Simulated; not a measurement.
# S_i (4-fold void) in MgSc2S4 (Fd-3m), charge −2, part 2 of 2

How does the lattice of MgSc2S4 (Fd-3m) respond to S_i (4-fold void) at charge −2, and which states lie at the filling edge? The model is a cell of 56 host atoms with 1 S put in.

Plane-wave PAW DFT, PBEsol; relaxation and single points of a defect supercell at fixed charge in a uniform background.

So far: Starting point; Relaxing the atoms, PBEsol.

### Step 2. Relaxing the atoms, PBEsol (continued)

Level of this step: plane-wave PAW DFT, PBEsol; relaxation of all atoms of a defect supercell at fixed charge in a uniform background.

The steps of the relaxation:

| step | energy less that of the first step (eV) | largest force component (eV/Å) |
| --- | --- | --- |
| 1 | 0.0000 | 2.8169 |
| 2 | -1.4874 | 1.5256 |
| 3 | -2.3855 | 0.9191 |
| 4 | -2.6846 | 0.6629 |
| 5 | -2.7223 | 0.3271 |
| 6 | -2.9375 | 0.5137 |
| 7 | -2.9845 | 0.3969 |
| 8 | -3.0493 | 0.2598 |
| 9 | -3.1233 | 0.1508 |
| 10 | -3.1371 | 0.3363 |
| 11 | -3.1542 | 0.1236 |
| 12 | -3.1607 | 0.0946 |
| 13 | -3.1796 | 0.2462 |
| 14 | -3.1644 | 0.8631 |
| 15 | -3.2143 | 0.2244 |
| 16 | -3.2139 | 0.2268 |
| 17 | -3.2334 | 0.1064 |
| 18 | -3.2353 | 0.0416 |
| 19 | -3.2357 | 0.0312 |
| 20 | -3.2362 | 0.0056 |

Relaxation steps 14, 16 were tried and not accepted.

The atoms that moved most (Å, from the sites as typed, ahead of the random displacement, the mean shift of all atoms taken out):

| atom | dx | dy | dz | length |
| --- | --- | --- | --- | --- |
| S57 | 0.166 | 0.107 | -1.253 | 1.269 |
| S49 | -1.045 | 0.048 | -0.416 | 1.125 |
| Sc17 | 0.249 | 0.029 | 0.074 | 0.261 |
| Sc9 | -0.037 | 0.023 | -0.198 | 0.202 |
| Mg1 | -0.086 | -0.111 | 0.141 | 0.198 |
| Sc21 | -0.041 | -0.170 | 0.087 | 0.195 |
| S39 | 0.169 | -0.025 | 0.048 | 0.178 |
| S25 | 0.113 | -0.005 | 0.103 | 0.153 |

The largest force component ends at 0.0056 eV/Å, within the tolerance of 0.02 eV/Å. The energy fell by 3.24 eV, counted from the randomly displaced start.

Neighbours of S57 at the end:

| atom | distance (Å) |
| --- | --- |
| S49 | 2.135 |
| Sc17 | 2.515 |
| Mg1 | 2.540 |
| Sc21 | 2.608 |
| S25 | 2.833 |
| S53 | 3.244 |
| Mg5 | 3.281 |
| S29 | 3.359 |
| S46 | 3.398 |

Among the atoms that came to bonding distance: S49–S57 2.13 Å (from 2.36).

### Step 3. Single point on the relaxed structure

The relaxed structure is kept and the sampling changed to a 2×2×2 shifted mesh. This run also reports how far each state near the gap is spread, and the spin density at the nuclei.

The sampling is now a 2×2×2 shifted mesh.

The input, qm2_M2.point/input.yaml:

```yaml
crystal:
  checkpoint: "../qm2_M2.relax.run"
  host: checkpoint
total_charge: -2
basis:
  ecutwfc: 420
  xc_grid: 2
hamiltonian:
  xc: pbesol
kpoints:
  mp_grid: { grid: [2, 2, 2], shift: [0.5, 0.5, 0.5] }
magnetization:
  spin_polarized: true
  initial_magnetization: 2
  spin_locking: { lock_magnetization: hard }
scf:
  occupations: { method: fermi_dirac, width: 0.01 }
  max_iter: 60
output:
  forces: true
  eigenvalues: true
  charged_corrections:
    epsilon: 6.61
    static_epsilon: 15.67
    defect_position: [0.161988, 0.125, 0.088012]
  eigenstates: { localisation: true }
  populations: true
  efg: {}
checkpoint:
  read: "../qm2_M2.relax.run"
  write: "../qm2_M2.point.run"
  compress: false
  write_wavefunctions: false
  write_every: 100000
```

Started as:

```
$ dft run input.yaml --threads 4 --pin off --max-ram 14131MiB --backend cpu --events-out ev --progress --plain --runs-dir out
```

Numbers of over 12 decimals in the logs are rounded to 6 here.

Log:

```text
[...]
crystal.checkpoint: the structure is that of <dir>, a `relax` run, at its step 20: its result, under pbesol at a charge of -2 e; 57 atoms read, 0 with a starting moment; crystal.structure_sha256 for this input is
[...]
Crystal: 57 atoms, lattice volume = 1184.527 Å³
Basis set: ecut = 420 eV, 23031 PW (Γ), exchange–correlation on 144×144×144 points (8 copies of the dense FFT grid, shifted against one another)
Bands: 286, of which v1, the nominal top of the filled ones, is band 228 counted from 1 (227 counted from 0)
Symmetry: 1 space group operations
[...]
k-points: 4 of 8 (time reversal used)
[...]
Stability of the state it starts from, as read at its close in the collinear treatment: not read negative (Ritz values of 1 − χ₀K, real part plus size of imaginary part, from 1.1 to 1.9, by its mixing steps under no symmetry); [...]
Starting moments: Σ|m| = 2 μB on 57 of 57 sites; this step starts from the density that it was given
[...]
iter 1 solved again at ethr=5.56e-6 eV; its pass at ethr=3.10e-3 eV (dr2=2.53e-2 eV) is discarded
[...]
SCF iter   9: F=-78364.978290 eV  HF=-78364.978290 eV  |F-HF|=6.78e-9  |Δ(HF+E_count)|=   2.05e-8  Δρ=4.31e-7 (↑4.31e-7 ↓3.09e-7)  dr2=1.35e-8  dr2_m=1.59e-10  M=2.000 μB ∫|m|=2.122 μB  ethr=9.37e-12  ⟨swp⟩=3.0  Hψ=4937  notcnv=0
SCF 1 converged in 9 iterations: F = -78364.978290 eV  dr2 = 1.35e-8
[...]
SCF converged after 9 iterations
[...]
Magnetization: 2.0000 μB (229.0000 up, 227.0000 down)
Absolute magnetization: 2.1239 μB (∫|ρ↑−ρ↓|, with the PAW one-centre terms)
[...]
Per-site moments (μB) at R_I (Å): [(0.00586457, 0.992192), (0.00713658, 1.000021), (0.00872573, 1.004803), [... 54 left out ...]
Free energy (F): -78364.978290 eV
[...]
Internal energy: -78364.975274 eV  (E = F + TS)
E sigma→0 (E₀):  -78364.976782 eV
Entropy (-TS):   -0.003015 eV (-0.053 meV/atom)
Fermi energy:    8.063915 (↑ 8.131934, ↓ 7.125628) eV
[...]
--- Forces (eV/Å), atoms counted from 1 ---
  atom   1  Mg     0.00249897    -0.02122158    -0.00010479
  atom   2  Mg     0.00518469     0.01372433    -0.00379753
  [... 2 atoms left out ...]
  atom   5  Mg     0.00410114     0.01789676    -0.00129520
  [... 15 atoms left out ...]
  atom  21  Sc     0.00172259     0.04819722     0.01265795
  [... 3 atoms left out ...]
  atom  25  S     -0.04405185     0.03194505     0.02380671
  [... 9 atoms left out ...]
  atom  35  S     -0.01594413    -0.01309283     0.04471139
  [... 1 atom left out ...]
  atom  37  S     -0.01080477    -0.00119108     0.00504512
  [... 8 atoms left out ...]
  atom  46  S     -0.00074780     0.01279498     0.00272578
  [... 2 atoms left out ...]
  atom  49  S      0.02063506    -0.08125329     0.02001405
  [... 3 atoms left out ...]
  atom  53  S      0.02168640    -0.00618143    -0.00883278
  [... 3 atoms left out ...]
  atom  57  S     -0.04314060     0.02670198    -0.01453167
  max |Σ_I F_I| component: 4.83e-6 eV/Å
--- PAW observables at the nuclei: V_zz in 10²¹ V/m², potentials from the cell's mean, atoms counted from 1 ---
  atom   1  Mg V_zz =    +1.479625   η = 0.3424   by run symmetry: allowed
            electrostatic potential = -1100.760317 V   contact ρ = 7763.424096 e/Å³   contact ρ_s (e/Å³): all electrons +0.273116, valence +0.270624
  [... 6 lines on atoms farther from the defect left out ...]
  atom   5  Mg V_zz =    -0.402322   η = 0.8900   by run symmetry: allowed
[...]
atom  21  Sc V_zz =    +1.140136   η = 0.8478   by run symmetry: allowed
[...]
atom  25  S  V_zz =    -2.011299   η = 0.3337   by run symmetry: allowed
[...]
atom  35  S  V_zz =    +2.065109   η = 0.5173   by run symmetry: allowed
[...]
atom  37  S  V_zz =    +2.175541   η = 0.7569   by run symmetry: allowed
[...]
atom  46  S  V_zz =    +2.030684   η = 0.4839   by run symmetry: allowed
[...]
atom  49  S  V_zz =   +22.070721   η = 0.1274   by run symmetry: allowed
[...]
atom  53  S  V_zz =    +2.206439   η = 0.9355   by run symmetry: allowed
[...]
atom  57  S  V_zz =   +22.203648   η = 0.1397   by run symmetry: allowed
[...]
--- Charged-cell corrections in eV (Makov–Payne, q = -2.000 e, ε = 6.610 of the electrons, 15.670 with the ions) ---
[...]
E_corr1          = +1.168343  (monopole, q²α_M/2εL)
  F Makov-Payne    = n/a  (the rows are of the electrons' constant alone; dft place-levels tells what screens the charge)
[...]
--- Band table (eV; the first three rows and the last of 8) ---
[...]
[... further k-points left out ...]
--- Löwdin populations: 57 sites ---
  site symbol       q [e]    m [muB]
     0     Mg      8.5579     0.0144
     1     Mg      8.5789     0.0157
  [... 2 atoms left out ...]
     4     Mg      8.5791     0.0176
  [... 15 atoms left out ...]
    20     Sc     10.2628     0.0932
  [... 3 atoms left out ...]
    24      S      6.6719    -0.0030
  [... 9 atoms left out ...]
    34      S      6.6999    -0.0022
  [... 1 atom left out ...]
    36      S      6.7101     0.0004
  [... 8 atoms left out ...]
    45      S      6.7077    -0.0007
  [... 2 atoms left out ...]
    48      S      6.3257     0.0146
  [... 3 atoms left out ...]
    52      S      6.6983    -0.0019
  [... 3 atoms left out ...]
    56      S      6.3303     0.0153
  spilling = 0.005509 (of n_electrons = 456.000000)
```

Elapsed: 3 min, on 4 threads of Arm Neoverse V2, shared host; peak memory 6.4 GiB.

Reading the cycles: dr2 is the Hartree energy of the density residual (eV), the measure of convergence; HF is the Harris–Foulkes estimate of the energy, which meets the free energy F at convergence.

Under PBEsol at a 2×2×2 shifted mesh the largest force component on this structure is 0.08 eV/Å.

From eigenstates.tsv, first k-point; energies on the run's zero. The participation number counts the atoms that a state is spread over, of 57; bands count from 0.

| spin | band | energy (eV) | occupation | participation | largest share on | share |
| --- | --- | --- | --- | --- | --- | --- |
| down | 221 | 5.636 | 1.00 | 33.7 | S44 | 0.08 |
| down | 222 | 5.710 | 1.00 | 28.9 | S27 | 0.07 |
| down | 223 | 5.726 | 1.00 | 28.2 | S49 | 0.08 |
| down | 224 | 5.933 | 1.00 | 34.9 | S29 | 0.05 |
| down | 225 | 5.967 | 1.00 | 37.0 | S43 | 0.04 |
| down | 226 | 6.133 | 1.00 | 10.4 | S57 | 0.19 |
| down | 227 | 8.022 | 0.00 | 38.3 | Sc9 | 0.05 |
| down | 228 | 8.140 | 0.00 | 29.6 | Sc19 | 0.07 |
| down | 229 | 8.223 | 0.00 | 25.8 | Sc18 | 0.08 |
| down | 230 | 8.308 | 0.00 | 31.1 | Sc21 | 0.07 |
| down | 231 | 8.330 | 0.00 | 31.5 | Sc14 | 0.07 |
| up | 223 | 5.713 | 1.00 | 29.5 | S49 | 0.08 |
| up | 224 | 5.925 | 1.00 | 34.9 | S29 | 0.05 |
| up | 225 | 5.957 | 1.00 | 37.1 | S43 | 0.04 |
| up | 226 | 6.118 | 1.00 | 10.7 | S57 | 0.19 |
| up | 227 | 7.933 | 1.00 | 37.5 | Sc9 | 0.06 |
| up | 228 | 8.037 | 1.00 | 28.2 | Sc19 | 0.08 |
| up | 229 | 8.172 | 0.02 | 25.8 | Sc18 | 0.08 |
| up | 230 | 8.225 | 0.00 | 31.0 | Sc21 | 0.07 |
| up | 231 | 8.255 | 0.00 | 30.9 | Sc14 | 0.07 |
| up | 232 | 8.348 | 0.00 | 28.1 | Sc13 | 0.07 |
| up | 233 | 8.483 | 0.00 | 25.6 | Sc17 | 0.08 |

Valence electrons by atom (Löwdin), nearest atoms first, with the excess over far atoms of the same element, which can also hold differences between inequivalent host sites (the log counts sites from 0):

| atom | distance from the centre (Å) | electrons | excess |
| --- | --- | --- | --- |
| S57 | 1.27 | 6.330 | -0.392 |
| Mg5 | 2.36 | 8.579 | -0.001 |
| Mg1 | 2.43 | 8.558 | -0.022 |
| S25 | 2.49 | 6.672 | -0.050 |
| S46 | 2.82 | 6.708 | -0.015 |
| S53 | 2.89 | 6.698 | -0.024 |
| S37 | 3.04 | 6.710 | -0.012 |
| S49 | 3.07 | 6.326 | -0.397 |

The largest moments in the atoms' spheres: Sc19 0.09, Sc11 0.08, Sc16 0.07, Sc9 0.07, Sc14 0.06, Sc17 0.06 μB.

Contact couplings A = (2/3) μ0 ge μB gN μN ρs / (2S h), for each element's most abundant magnetic isotope:

| atom | isotope | distance from the centre (Å) | contact spin density (e/Å³) | A (MHz) |
| --- | --- | --- | --- | --- |
| Mg3 | 25Mg | 5.83 | 0.402 | -8.2 |
| Mg7 | 25Mg | 5.72 | 0.361 | -7.3 |
| Mg5 | 25Mg | 2.36 | 0.358 | -7.3 |
| Mg8 | 25Mg | 6.16 | 0.352 | -7.1 |
| Mg2 | 25Mg | 6.16 | 0.330 | -6.7 |
| Mg4 | 25Mg | 5.44 | 0.321 | -6.5 |
| Mg6 | 25Mg | 5.38 | 0.302 | -6.1 |
| Mg1 | 25Mg | 2.43 | 0.273 | -5.5 |
| S49 | 33S | 3.07 | 0.0942 | 2.4 |
| S57 | 33S | 1.27 | 0.0942 | 2.4 |

From the caveats of place-levels on the PBEsol run of this state at a 2×2×2 shifted mesh, each cut to its opening words:

- charge −2 (2 μB): it parts from the run at its places by a charge that spreads by about 4.3 Å along one vector (1.8 Å or more is wide), by its potential at epsilon 6.61, taken [...]
- charge −2 (2 μB): its displacements don't fall off away from the defect: farther atoms stand 0.035 Å off the host's places
- charge −2 (2 μB): its moments are held at its close (magnetization.spin_locking), by a field of 0.060 eV a Bohr magneton, and its energy and levels are of the state that this [...]

### Step 4. Summary of results

```yaml
charge: −2
total_moment: 2.00 μB, locked in the input
energy_over_the_lowest_state_of_this_charge_uncorrected: 0.50 eV
energy_gained_in_the_first_finished_relaxation_of_this_state_as_set_up: 3.24 eV, from the start as set up
largest_displacement_from_the_places_given_at_the_start: 1.27 Å
neighbours_of_s57: S 2.13, Sc 2.51, Mg 2.54, Sc 2.61, S 2.83, S 3.24, Mg 3.28 Å
states_at_the_filling_edge: filled in part
```

What this shows: At charge −2 the cell relaxes by 3.24 eV from its start (a figure that depends in part on that start) in its first finished relaxation; after the last one (PBEsol) atoms stand up to 1.27 Å from the places given at the start. place-levels (PBEsol) holds charge −2 at 0 μB (lowest) and 2 μB (0.33 eV over the lowest), and puts (−1/−2) at 2.22 eV (with band filling) above the valence top, with a gap of 1.46 eV. Another run of this charge, with another spin or start, lies 0.50 eV lower under PBEsol at a 2×2×2 shifted mesh, so this is not the ground state. The energy fell by 3.236 eV from the randomly displaced start; against the sites as typed, S57 ends farthest off, by 1.27 Å, once the mean shift is taken out. S57 ends 1.27 Å from where it was put, so the defect's name tells the start alone. Under PBEsol at a 2×2×2 shifted mesh, some levels at the filling edge are filled in part, under a smearing of 0.01 eV. Under PBEsol the spin or a carrier reads as spread out; as far as it is, those hyperfine couplings shrink as the cell grows and aren't those of a centre alone. What this leaves open: PBEsol makes the gap too small and tends to spread out bound carriers.

[Logs are printed without paths, hosts, clocks, repeated set-up lines and the standing remarks that a program may print on its own settings, such as how far it seeks lower states.]

[Hosts, paths, dates, database ids (printed as entryN), source tags and the programs' standing remarks are cut or masked in the printed files.]

[A defect's name tells the site on which it was built; relaxed atoms can leave that site.]

[For some hosts the program warned that the k-mesh of the response run may be too coarse for force constants and the static dielectric constant; such warnings are not shown here.]
